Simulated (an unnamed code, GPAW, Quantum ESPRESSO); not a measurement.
# Bands by layer and vacuum level of monolayer T-NiO2, part 2 of 8

Aim: the bands that angle-resolved photoemission would see on monolayer T-NiO2, and the vacuum level.

unnamed code, Quantum ESPRESSO 7.5 and GPAW 26.7.0; DFT, PBEsol+U, plane-wave PAW, default files, scalar-relativistic (the session's first sound run).

So far. Step 2 (The crystal that the slab is cut from): At this lattice the functional leaves a pressure of -3.2 GPa, which narrows the bands against the functional's own equilibrium. The starting moments died away, so the state found is non-magnetic.

## Step 3: Relaxation

System of this step: NiO2. The cell holds 3 atoms: 2 O and 1 Ni. Cell: a = 2.804 Å, b = 2.804 Å, c = 16.902 Å, α = 90.0°, β = 90.0°, γ = 120.0°. It derives from NiO2. How the cell was made: sheets cut from a layered crystal; 1 sheet. Regions: L1, 1 atom (1 O); L2, 1 atom (1 Ni); L3, 1 atom (1 O). Vacuum lies along c.

The cut or typed positions aren't at rest, and spectra shift with geometry, so the relaxation comes first. A dispersion term is on.

input.yaml reads:

```yaml
crystal:
  lattice:
    - [2.804257795, 0.0, 0.0]
    - [-1.402128897, 2.428558489, 0.0]
    - [0.0, 0.0, 16.902127306]
  atoms:
    - { symbol: O, position: [0.0, 0.0, 0.556268873] }
    - { symbol: Ni, position: [0.666666667, 0.333333333, 0.5], spin: 1.0 }
    - { symbol: O, position: [0.333333333, 0.666666667, 0.443731127] }
magnetization:
  spin_polarized: true
kpoints:
  mp_grid: { grid: [12, 12, 1] }
scf:
  occupations: { method: fermi_dirac, width: 0.02 }
  n_extra_bands: 8
hamiltonian:
  xc: pbesol
  pseudopotentials: { kind: paw }
  dispersion: d3bj
  hubbard: [{ species: Ni, l: d, u_eff: 6.2 }]
output:
  forces: true
  write_potential: true
  volumetric_format: []
relax:
  f_tol: 0.03
  max_steps: 45
```

Command:

```bash
dft run input.yaml --threads 4 --pin off --max-ram 12288MiB --backend cpu --events-out ev --progress --plain --runs-dir out
```

Numbers of over 12 decimals in the logs are rounded to 6 here.

Log:

```text
[...]
Crystal: 3 atoms, lattice volume = 115.109 Å³
Basis set: ecut = 420 eV, 2265 PW (Γ), exchange–correlation on 40×40×240 points (8 copies of the dense FFT grid, shifted against one another)
Bands: 23, of which v1, the nominal top of the filled ones, is band 15 counted from 1 (14 counted from 0)
Symmetry: 12 space group operations
[...]
k-points: 19 of 144
[...]
Starting moments: Σ|m| = 1 μB on 1 of 3 sites
[...]
SCF iter   1: F=—  HF=-6919.676896 eV  |F-HF|=—  |Δ(HF+E_count)|=         —  Δρ=4.60e-2 (↑4.60e-2 ↓3.91e-2)  dr2=2.45e0  dr2_m=8.22e-1  M=0.001 μB ∫|m|=0.696 μB  β_m=0.30  ethr=3.10e-3  ⟨swp⟩=7.2  Hψ=4733  notcnv=0  defer=1
[...]
SCF iter  21: F=-6920.785174 eV  HF=-6920.785174 eV  |F-HF|=3.24e-8  |Δ(HF+E_count)|=   2.31e-7  Δρ=3.65e-6 (↑3.65e-6 ↓3.17e-6)  dr2=4.19e-8  dr2_m=1.15e-9  M=0.000 μB ∫|m|=0.000 μB  ethr=7.85e-10  ⟨swp⟩=8.3  Hψ=6156  notcnv=0
[...]
SCF 1 converged in 21 iterations: F = -6920.785174 eV  dr2 = 4.19e-8
[...]
relax step   1: F+E_penalty+E_count = -6920.78517364 eV  Δ(F+E_penalty+E_count) = +0.000e0 eV  max|allowed force component| = 3.022e-1 eV/Å  Δτ_max = 0.0000 Å  (21 SCF iters, dr2 threshold 2.25e-5 eV, accepted)
[...]
Starting moments: Σ|m| = 1 μB on 1 of 3 sites; this step starts from the density that it was given
[...]
iter 1 solved again at ethr=3.99e-6 eV; its pass at ethr=3.10e-3 eV (dr2=1.20e-3 eV) is discarded
[...]
SCF iter   5: F=-6920.788809 eV  HF=-6920.788809 eV  |F-HF|=7.29e-8  |Δ(HF+E_count)|=   6.29e-6  Δρ=1.33e-5 (↑1.32e-5 ↓1.33e-5)  dr2=2.71e-7  dr2_m=1.57e-10  M=0.000 μB ∫|m|=0.000 μB  ethr=1.90e-8  ⟨swp⟩=11.7  Hψ=6163  notcnv=0
the starting moments were not kept: the SCF closed with an absolute magnetisation of 1.4e-4 μB, where they sum to 1 μB in size (1 site). That is at most 0.1 of that sum. Measured as dr2_m measures the in/out step, that magnetisation stands 1.8e-8 eV from none, at or under the dr2_threshold of 5.7e-6 eV: it is no larger than a step whose dr2_m would equal this threshold.
SCF 2 converged in 5 iterations: F = -6920.788809 eV  dr2 = 2.71e-7
relax step   2: F+E_penalty+E_count = -6920.78880928 eV  Δ(F+E_penalty+E_count) = -3.636e-3 eV  max|allowed force component| = 1.610e-1 eV/Å  Δτ_max = 0.0078 Å  (5 SCF iters, dr2 threshold 5.71e-6 eV, accepted)
SCF iter   1: F=—  HF=-6920.790485 eV  |F-HF|=—  |Δ(HF+E_count)|=         —  Δρ=7.92e-4 (↑7.92e-4 ↓7.92e-4)  dr2=1.52e-3  dr2_m=2.67e-10  M=0.000 μB ∫|m|=0.000 μB  β_m=0.30  ethr=5.15e-5  ⟨swp⟩=3.3  Hψ=2052  notcnv=0  defer=66
[...]
SCF iter   6: F=-6920.790233 eV  HF=-6920.790233 eV  |F-HF|=1.17e-7  |Δ(HF+E_count)|=   3.92e-8  Δρ=7.85e-6 (↑7.44e-6 ↓7.85e-6)  dr2=1.43e-7  dr2_m=5.72e-11  M=0.000 μB ∫|m|=0.000 μB  ethr=5.40e-9  ⟨swp⟩=11.0  Hψ=5929  notcnv=0
[...]
SCF 3 converged in 6 iterations: F = -6920.790233 eV  dr2 = 1.43e-7
relax step   3: F+E_penalty+E_count = -6920.79023251 eV  Δ(F+E_penalty+E_count) = -1.423e-3 eV  max|allowed force component| = 4.075e-4 eV/Å  Δτ_max = 0.0088 Å  (6 SCF iters, dr2 threshold 1.62e-6 eV, accepted)
[...]
SCF iter   6: F=-6920.790233 eV  HF=-6920.790233 eV  |F-HF|=1.36e-11  |Δ(HF+E_count)|=  2.09e-11  Δρ=1.68e-7 (↑1.68e-7 ↓1.67e-7)  dr2=1.97e-12  dr2_m=2.89e-11  M=0.000 μB ∫|m|=0.000 μB  ethr=1.00e-12  ⟨swp⟩=5.0  Hψ=3830  notcnv=0
[...]
SCF 4 converged in 6 iterations: F = -6920.790233 eV  dr2 = 1.97e-12
relax step   4: F+E_penalty+E_count = -6920.79023263 eV  Δ(F+E_penalty+E_count) = -1.251e-7 eV  max|allowed force component| = 4.460e-4 eV/Å  Δτ_max = 0.0000 Å  (6 SCF iters, accepted)
NSCF: frozen V_eff on 19 k-points
the band table was solved once a step of the walk had ended and its energy, with any forces and stress, was formed, with the checks that follow a solve (5316 applications of the Hamiltonian). They found nothing against the state; the energy, forces and stress were not computed again (output.eigenvalues in the input reference)
WARN: The output density's exchange-correlation potential varies sharply where the density is thin. Do not read a vacuum level from v_tot or v_xc, or from such a field of the output density. On a cell that repeats whose density bears no net charge and no dipole along the vacuum's axis use v_es (v_loc + v_h of the components); under efield.dipole_correction with no amplitude use v_es + v_field, which holds any externa [...]
SCF converged after 6 iterations
Magnetization: 0.0000 μB (15.0000 up, 15.0000 down)
Absolute magnetization: 0.0001 μB (∫|ρ↑−ρ↓|, with the PAW one-centre terms)
[...]
Per-site moments (μB) at R_I (Å): [(2.2593426761661246e-5, 0.771095), (-4.891651907027648e-5, 0.771095), (2.2593426761545816e-5, 0.771095)]
Free energy (F): -6920.790233 eV
[...]
Internal energy: -6920.790233 eV  (E = F + TS)
E sigma→0 (E₀):  -6920.790233 eV
Fermi energy:    -3.684093 eV
[...]
--- Forces (eV/Å), atoms counted from 1 ---
  atom   1  O     -0.00000000    -0.00000000     0.00044597
  atom   2  Ni     0.00000000    -0.00000000     0.00000000
  atom   3  O      0.00000000     0.00000000    -0.00044597
  max |Σ_I F_I| component: 9.25e-18 eV/Å
--- Band table (eV; the first three rows and the last of 38) ---
  k-point 0 ↑: bands = [... 11 lower, -5.3482, -5.2298, -4.9331, -4.9331, -1.6154, -1.6154, 3.3708, 3.9171, ... 4 higher]
  k-point 1 ↑: bands = [... 11 lower, -5.6236, -5.0877, -4.9453, -4.9269, -1.8491, -1.6581, 3.5968, 4.0845, ... 4 higher]
  k-point 2 ↑: bands = [... 11 lower, -6.1516, -5.0490, -5.0375, -4.7632, -2.3870, -1.7434, 4.2097, 4.5757, ... 4 higher]
  k-point 18 ↓: bands = [... 11 lower, -7.7119, -6.6547, -5.8486, -5.8486, -2.3528, -2.3528, 10.5022, 10.5668, ... 4 higher]
Occupation matrices written to <dir>
--- The result so far, ahead of a search for a lower minimum behind the relaxation; the run's own can be another ---
--- Relaxed structure (4 steps of the walk, 4 accepted, 0 SCFs on fresh bases) ---
  F+E_penalty+E_count = -6920.79023263 eV   max|allowed force component| = 4.460e-4 eV/Å
  atoms:
    - { symbol: O, position: [0, 0, 0.555282] }
    - { symbol: Ni, position: [0.666667, 0.333333, 0.5] }
    - { symbol: O, position: [0.333333, 0.666667, 0.444718] }
--- Search for a lower minimum behind the relaxation: the rows below count on from the relaxation's ---
SCF iter   1: F=—  HF=-6919.704811 eV  |F-HF|=—  |Δ(HF+E_count)|=         —  Δρ=4.60e-2 (↑4.60e-2 ↓3.91e-2)  dr2=2.57e0  dr2_m=7.83e-1  M=0.001 μB ∫|m|=0.671 μB  β_m=0.30  ethr=3.10e-3  ⟨swp⟩=7.2  Hψ=4755  notcnv=0
[...]
SCF iter  24: F=-6920.790233 eV  HF=-6920.790233 eV  |F-HF|=1.07e-9  |Δ(HF+E_count)|=  4.08e-10  Δρ=6.74e-7 (↑6.74e-7 ↓4.54e-7)  dr2=1.14e-9  dr2_m=2.67e-11  M=0.000 μB ∫|m|=0.000 μB  ethr=2.71e-11  ⟨swp⟩=1.2  Hψ=1908  notcnv=0
SCF 1 converged in 24 iterations: F = -6920.790233 eV  dr2 = 1.14e-9
SCF converged after 6 iterations
Magnetization: 0.0000 μB (15.0000 up, 15.0000 down)
Absolute magnetization: 0.0001 μB (∫|ρ↑−ρ↓|, with the PAW one-centre terms)
[...]
Per-site moments (μB) at R_I (Å): [(2.2593426761661246e-5, 0.771095), (-4.891651907027648e-5, 0.771095), (2.2593426761545816e-5, 0.771095)]
Free energy (F): -6920.790233 eV
[...]
Internal energy: -6920.790233 eV  (E = F + TS)
E sigma→0 (E₀):  -6920.790233 eV
Fermi energy:    -3.684093 eV
[...]
--- Forces (eV/Å), atoms counted from 1 ---
  atom   1  O     -0.00000000    -0.00000000     0.00044597
  atom   2  Ni     0.00000000    -0.00000000     0.00000000
  atom   3  O      0.00000000     0.00000000    -0.00044597
  max |Σ_I F_I| component: 9.25e-18 eV/Å
--- Band table (eV; the first three rows and the last of 38) ---
  k-point 0 ↑: bands = [... 11 lower, -5.3482, -5.2298, -4.9331, -4.9331, -1.6154, -1.6154, 3.3708, 3.9171, ... 4 higher]
  k-point 1 ↑: bands = [... 11 lower, -5.6236, -5.0877, -4.9453, -4.9269, -1.8491, -1.6581, 3.5968, 4.0845, ... 4 higher]
  k-point 2 ↑: bands = [... 11 lower, -6.1516, -5.0490, -5.0375, -4.7632, -2.3870, -1.7434, 4.2097, 4.5757, ... 4 higher]
  k-point 18 ↓: bands = [... 11 lower, -7.7119, -6.6547, -5.8486, -5.8486, -2.3528, -2.3528, 10.5022, 10.5668, ... 4 higher]
--- Relaxed structure (4 steps of the walk, 4 accepted, 0 SCFs on fresh bases) ---
  F+E_penalty+E_count = -6920.79023263 eV   max|allowed force component| = 4.460e-4 eV/Å
  atoms:
    - { symbol: O, position: [0, 0, 0.555282] }
    - { symbol: Ni, position: [0.666667, 0.333333, 0.5] }
    - { symbol: O, position: [0.333333, 0.666667, 0.444718] }
```

Run time: 15 s. Hardware: 4 threads of Intel Xeon Platinum 8259CL at 2.50GHz (Skylake/Cascade Lake), shared host; peak memory 0.6 GiB.

Relaxation path:

```tsv
step	energy less that of the first step (eV)	largest force component (eV/Å)
1	0.0000	0.3022
2	-0.0036	0.1610
3	-0.0051	0.0004
4	-0.0051	0.0004
4	-0.0051	0.0004
```

The run keeps the 12 symmetry operations that it works with, so distortions that break them were not tested.

The atoms that moved most (Å):

```tsv
atom	dx	dy	dz	length
O3	0.000	0.000	0.017	0.017
O1	0.000	0.000	-0.017	0.017
```

Final coordinates:

```xyz
3
Lattice="2.8043 0.0000 0.0000 -1.4021 2.4286 0.0000 0.0000 0.0000 16.9021" Properties=species:S:1:pos:R:3
O     0.0000    0.0000    9.3855
Ni    1.4021    0.8095    8.4511
O     0.0000    1.6190    7.5167
```

This step gave:

```
free energy                                                         : -6920.7902 eV
Fermi energy                                                        : -3.684 eV
gap on the k-mesh                                                   : 1.848 eV
ionisation potential, upper face                                    : 8.728 eV
upper vacuum level less the lowest empty level (Kohn–Sham affinity) : 6.880 eV
ionisation potential, lower face                                    : 8.728 eV
```

The relaxation ends 1.7 meV an atom lower, with a largest force component of 4.5e-4 eV/Å. No moment survives the cycle: this start ends non-magnetic.

## Step 4: Layer-resolved bands, DOS and potential

The main run: bands along the zone's path, the projected DOS and the planar potential.

input.yaml reads:

```yaml
crystal:
  lattice:
    - [2.8042577949, -3.0e-10, 0.0]
    - [-1.4021288972, 2.4285584893, 0.0]
    - [0.0, 0.0, 16.902127306]
  atoms:
    - { symbol: O, position: [0.0, 0.0, 0.5552821926] }
    - { symbol: Ni, position: [0.6666666667, 0.3333333333, 0.5], spin: 1.0 }
    - { symbol: O, position: [0.3333333333, 0.6666666667, 0.4447178074] }
magnetization:
  spin_polarized: true
kpoints:
  mp_grid: { grid: [12, 12, 1] }
scf:
  occupations: { method: fermi_dirac, width: 0.02 }
  n_extra_bands: 8
hamiltonian:
  xc: pbesol
  pseudopotentials: { kind: paw }
  hubbard: [{ species: Ni, l: d, u_eff: 6.2 }]
output:
  forces: true
  write_potential: true
  volumetric_format: []
  efg: { contact_densities: true }
  dos:
    projected: true
    de: 0.05
    e_range: [-30, 12]
    method: { smearing: { sigma: 0.12, scheme: gaussian } }
  eigenstates:
    kpoints:
      - [0.33333333, 0.33333333, 0.0]
      - [0.31666667, 0.31666667, 0.0]
      - [0.3, 0.3, 0.0]
      - [0.28333333, 0.28333333, 0.0]
      - [0.26666667, 0.26666667, 0.0]
      - [0.25, 0.25, 0.0]
      # [... 40 more points ...]
      - [0.36666667, 0.26666667, 0.0]
      - [0.35, 0.3, 0.0]
    e_range: [-8.0, 6.0]
    unfold:
      supercell_matrix: [[1, 0, 0], [0, 1, 0], [0, 0, 1]]
      layers:
        axis: 3
        edges: [0.208062, 0.415136, 0.464502, 0.535498, 0.584864, 0.791938]
```

Log:

```text
[...]
Crystal: 3 atoms, lattice volume = 115.109 Å³
Basis set: ecut = 420 eV, 2265 PW (Γ), exchange–correlation on 40×40×240 points (8 copies of the dense FFT grid, shifted against one another)
Bands: 23, of which v1, the nominal top of the filled ones, is band 15 counted from 1 (14 counted from 0)
Symmetry: 12 space group operations
[...]
k-points: 19 of 144
[...]
Starting moments: Σ|m| = 1 μB on 1 of 3 sites
[...]
SCF iter   1: F=—  HF=-6919.499501 eV  |F-HF|=—  |Δ(HF+E_count)|=         —  Δρ=4.60e-2 (↑4.60e-2 ↓3.91e-2)  dr2=2.57e0  dr2_m=7.83e-1  M=0.001 μB ∫|m|=0.671 μB  β_m=0.30  ethr=3.10e-3  ⟨swp⟩=7.2  Hψ=4755  notcnv=0
[...]
SCF iter  24: F=-6920.584922 eV  HF=-6920.584922 eV  |F-HF|=1.14e-9  |Δ(HF+E_count)|=  5.46e-10  Δρ=6.89e-7 (↑6.89e-7 ↓4.81e-7)  dr2=1.24e-9  dr2_m=2.79e-11  M=0.000 μB ∫|m|=0.000 μB  ethr=2.96e-11  ⟨swp⟩=6.6  Hψ=4482  notcnv=0
SCF 1 converged in 24 iterations: F = -6920.584922 eV  dr2 = 1.24e-9
[...]
SCF converged after 24 iterations
Magnetization: 0.0000 μB (15.0000 up, 15.0000 down)
Absolute magnetization: 0.0001 μB (∫|ρ↑−ρ↓|, with the PAW one-centre terms)
[...]
Per-site moments (μB) at R_I (Å): [(1.710484373953345e-5, 0.771095), (-3.640813195068787e-5, 0.771095), (1.710484373916973e-5, 0.771095)]
Free energy (F): -6920.584922 eV
[...]
Internal energy: -6920.584922 eV  (E = F + TS)
E sigma→0 (E₀):  -6920.584922 eV
Fermi energy:    -3.684115 eV
[...]
--- Forces (eV/Å), atoms counted from 1 ---
  atom   1  O     -0.00000000    -0.00000000     0.00453766
  atom   2  Ni     0.00000000    -0.00000000     0.00000000
  atom   3  O      0.00000000     0.00000000    -0.00453766
  max |Σ_I F_I| component: 8.67e-19 eV/Å
--- PAW observables at the nuclei: V_zz in 10²¹ V/m², potentials from the cell's mean, atoms counted from 1 ---
  atom   1  O  V_zz =    -4.105577   η = 0.0000   by run symmetry: allowed
            electrostatic potential = -609.889860 V   contact ρ = 2147.383110 e/Å³   contact ρ_s (e/Å³): all electrons -0.000025, valence +0.000008
  atom   2  Ni V_zz =    -3.275165   η = 0.0000   by run symmetry: allowed
[...]
atom   3  O  V_zz =    -4.105577   η = 0.0000   by run symmetry: allowed
[...]
--- Band table (eV; the first three rows and the last of 38) ---
  k-point 0 ↑: bands = [... 11 lower, -5.3483, -5.2298, -4.9331, -4.9331, -1.6154, -1.6154, 3.3708, 3.9171, ... 4 higher]
  k-point 1 ↑: bands = [... 11 lower, -5.6236, -5.0877, -4.9453, -4.9269, -1.8491, -1.6581, 3.5968, 4.0845, ... 4 higher]
  k-point 2 ↑: bands = [... 11 lower, -6.1516, -5.0490, -5.0375, -4.7632, -2.3871, -1.7435, 4.2097, 4.5757, ... 4 higher]
  k-point 18 ↓: bands = [... 11 lower, -7.7119, -6.6547, -5.8486, -5.8486, -2.3528, -2.3528, 10.5022, 10.5668, ... 4 higher]
Occupation matrices written to <dir>
```

It took 9.4 s on 4 threads; peak memory 0.6 GiB.

Numbers from this step:

| Property | Result |
| --- | --- |
| free energy | -6920.5849 eV |
| zero of energy | valence-band maximum |
| share of occupied states in no projected shell | 0.005 of the occupied states in the window |
| ionisation potential, upper face | 8.705 eV |
| upper vacuum level less the lowest empty level (Kohn–Sham affinity) | 6.890 eV |
| ionisation potential, lower face | 8.705 eV |
| gap on the path | 1.815 eV |

A(k,E), total, spin up over k along the path and E. Zero: valence-band maximum.

Ten even steps from '_' (0.01 eV⁻¹) to '@' (4.19 eV⁻¹), each cell a mean:
```
____________________________________________________________
____________________________________________________________
____________________________________________________________
____________________________________________________________
____________________________________________________________
____________________..::--::..______________________________
............::----++++==--==++++------------------==--::....
++++++++++++==----..__________..----::--------::------++++++
____________________________________________________________
____________________________________________________________
__________..::--..______________..::..______________________
____..----::..++%%@@@@@@@@@@@@@@%%**------..________________
++==::..::++**--__..--==--==--::__::++**::::----==++******++
::----====::__..--::__________::--::....==**++==--..____..::
------::__::--::__________________..::--------------..::----
++++++==--..________________________________::--==++##++==++
++++--::----------++************--..______::----++++++****++
..::++++==--..----..__________..--**##%%%%******++------::..
--::__..--==++==::______________..--======++======--....::--
______::--------====++********++==----____________..----..__
****++==--------==++==========++==--::________________..++**
____________________________________..----::..____::----..__
```
Columns: k along the path (Å⁻¹) from 0 to 3.53; rows upwards: E (eV) from -6.77 to 6.63.

A(k,E), total, spin dn over k along the path and E. Zero: valence-band maximum.

Ten even steps from '0' (0.01 eV⁻¹) to '9' (4.19 eV⁻¹), each cell a mean:
```
000000000000000000000000000000
000000000000000000000000000000
000000000000000000000000000000
000000000000000000000000000000
000000000000000000000000000000
000000000012321000000000000000
111111233554345533333333343211
555555433100000133233332333555
000000000000000000000000000000
000000000000000000000000000000
000001231000000012100000000000
001332158999999986333100000000
542125630134343202562233456665
233442013200000232114654310012
333202320000000001233333331233
555431000000000000000023457545
553233333566666631000233555665
125543133100000136788666533321
320134542000000013444544431123
000233334456666543300000013310
665433334544444543200000000156
000000000000000000133210023310
```
Columns: k along the path (Å⁻¹) from 0 to 3.53; rows upwards: E (eV) from -6.77 to 6.63.

A(k,E), top over k along the path and E. Zero: valence-band maximum.

Ten even steps from '0' (0.00 eV⁻¹) to '9' (0.52 eV⁻¹), each cell a mean:
```
000000000000000000000000000000
000000000000000000000000000000
000000000000000000000000000000
000000000000000000000000000000
000000000000000000000000000000
000000000000000000000000000000
000000111111011100000111111100
333322111000000011122221112233
000000000000000000000000000000
000000000000000000000000000000
000001342100000023200000000000
001332147998889985344200000000
542124420134443101341345566665
233431001100000111003433210012
111000110000000000111111110122
222100000000000000000000012212
110111100000000000000000121111
001110000000000001122233211100
100011100000000000022100100001
000011121000000012100000000000
111110112222222221000000000011
000000000000000000001000000000
```
Columns: k along the path (Å⁻¹) from 0 to 3.53; rows upwards: E (eV) from -6.77 to 6.63.

A(k,E), middle over k along the path and E. Zero: valence-band maximum.

Ten even steps from '0' (0.0 eV⁻¹) to '9' (4.5 eV⁻¹), each cell a mean:
```
000000000000000000000000000000
000000000000000000000000000000
000000000000000000000000000000
000000000000000000000000000000
000000000000000000000000000000
000000000001221000000000000000
111111233554345433332233333211
666665433100000133333333333566
000000000000000000100000000000
000000000000000000000000000000
000000111000000001000000000000
001211134543334543111000000000
532024420022222101442111234555
222331002100000122113543310011
112102220000000000233432221111
656541000000000000000024567545
763233334789999841000355656787
124544234210000147799655433211
110134652000000024555654431011
000234445678888664310000013310
776433446754445664300000000157
000110000000000000133310023310
```
Columns: k along the path (Å⁻¹) from 0 to 3.53; rows upwards: E (eV) from -6.77 to 6.63.

(Continued in part 3 of 8.)

[Logs are printed without paths, hosts, clocks, repeated set-up lines and the standing remarks that a program may print on its own settings, such as how far it seeks lower states.]

[Hosts, paths, dates, database ids (printed as entryN), source tags and the programs' standing remarks are cut or masked in the printed files.]

[Maps of the electrostatic potential energy from the unnamed code leave out the sawtooth potential of an applied field or a dipole correction, so their vacuum need not be flat; work functions include it.]
